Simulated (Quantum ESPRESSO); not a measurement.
# Calculated records

NaF (Villiaumite): zone-centre phonons. The structure is cubic, space group Fm-3m (No. 225). Conventional cell: a = 4.716 Å, b = 4.716 Å, c = 4.716 Å, α = 90.00°, β = 90.00°, γ = 90.00°. Nearest to Na lie 6 F at 2.36 Å. Nearest to F lie 6 Na at 2.36 Å. Farther neighbours and most contacts between anions are not listed. The calculation used DFT PBE, scalar-relativistic, plane waves, GBRV ultrasoft pseudopotentials in Quantum ESPRESSO 7.5, with cutoff 55 Ry, 8×8×8 k-mesh, fixed occupations, response threshold 1.00e-18, field response on, q point (0, 0, 0) in one of its runs. The space group after relaxation is Fm-3m, the volume per atom is 13.1 Å³ and the gap on the k-mesh is 6.02 eV. The highest optical zone-centre mode (no LO-TO term) is 225.9 cm⁻¹. The highest mode moved by the LO-TO term is 389.7 cm⁻¹. The mean high-frequency dielectric constant is 1.86 and the largest Born charge in size (third of the trace) is 1.02 e. The mean static dielectric constant is 5.53 and the imaginary optical modes at the zone centre (no q mesh in this session) are none. At the PBE level the optical modes of NaF (Villiaumite) at the zone centre (no LO-TO term) lie at 226 cm⁻¹. Along the directions run, the highest mode that the macroscopic field moves lies at 390 cm⁻¹. These are harmonic frequencies at zero temperature: anharmonic shifts and linewidths and thermal expansion are left out.

```
CELL_PARAMETERS angstrom
-2.35807 0.00000 2.35807
0.00000 2.35807 2.35807
-2.35807 2.35807 0.00000
ATOMIC_POSITIONS crystal
Na 0.00000 0.00000 0.00000
F 0.50000 0.50000 0.50000
```

Measured cost of this study's runs, whether or not they are used above (PBE, NaF, 2 atoms), on shared hosts:

| program | run | k-mesh | cutoff | hardware | runs | wall time |
| --- | --- | --- | --- | --- | --- | --- |
| Quantum ESPRESSO's pw.x | SCF | 6×6×6 | 55 Ry | 4 MPI ranks of AMD EPYC 9R14 (Zen 4) | 1 | 3.3 s |
| Quantum ESPRESSO's pw.x | cell relaxation | 8×8×8 | 66 Ry | 4 MPI ranks of AMD EPYC 9R14 (Zen 4) | 1 | 13 s |
| Quantum ESPRESSO's pw.x | SCF | 8×8×8 | 55 Ry | 4 MPI ranks of AMD EPYC 9R14 (Zen 4) | 6 | 3.4 to 4 s each |
| Quantum ESPRESSO's ph.x | phonons by linear response | 8×8×8 | 55 Ry | 4 MPI ranks of AMD EPYC 9R14 (Zen 4) | 5 | 25 to 29 s each |
| Quantum ESPRESSO's dynmat.x | zone-centre modes, IR and Raman | 8×8×8 | 55 Ry | 1 thread of AMD EPYC 9R14 (Zen 4) | 2 | 1.1 to 1.2 s each |

Each time is that of one step. Some steps read the files of earlier runs, which need not all be listed here.

[Host names and launcher messages were left out of these logs when they were recorded.]

[Logs are printed without paths, hosts, clocks, repeated set-up lines and the standing remarks that a program may print on its own settings, such as how far it seeks lower states.]

[Hosts, paths, dates, database ids (printed as entryN), source tags and the programs' standing remarks are cut or masked in the printed files.]
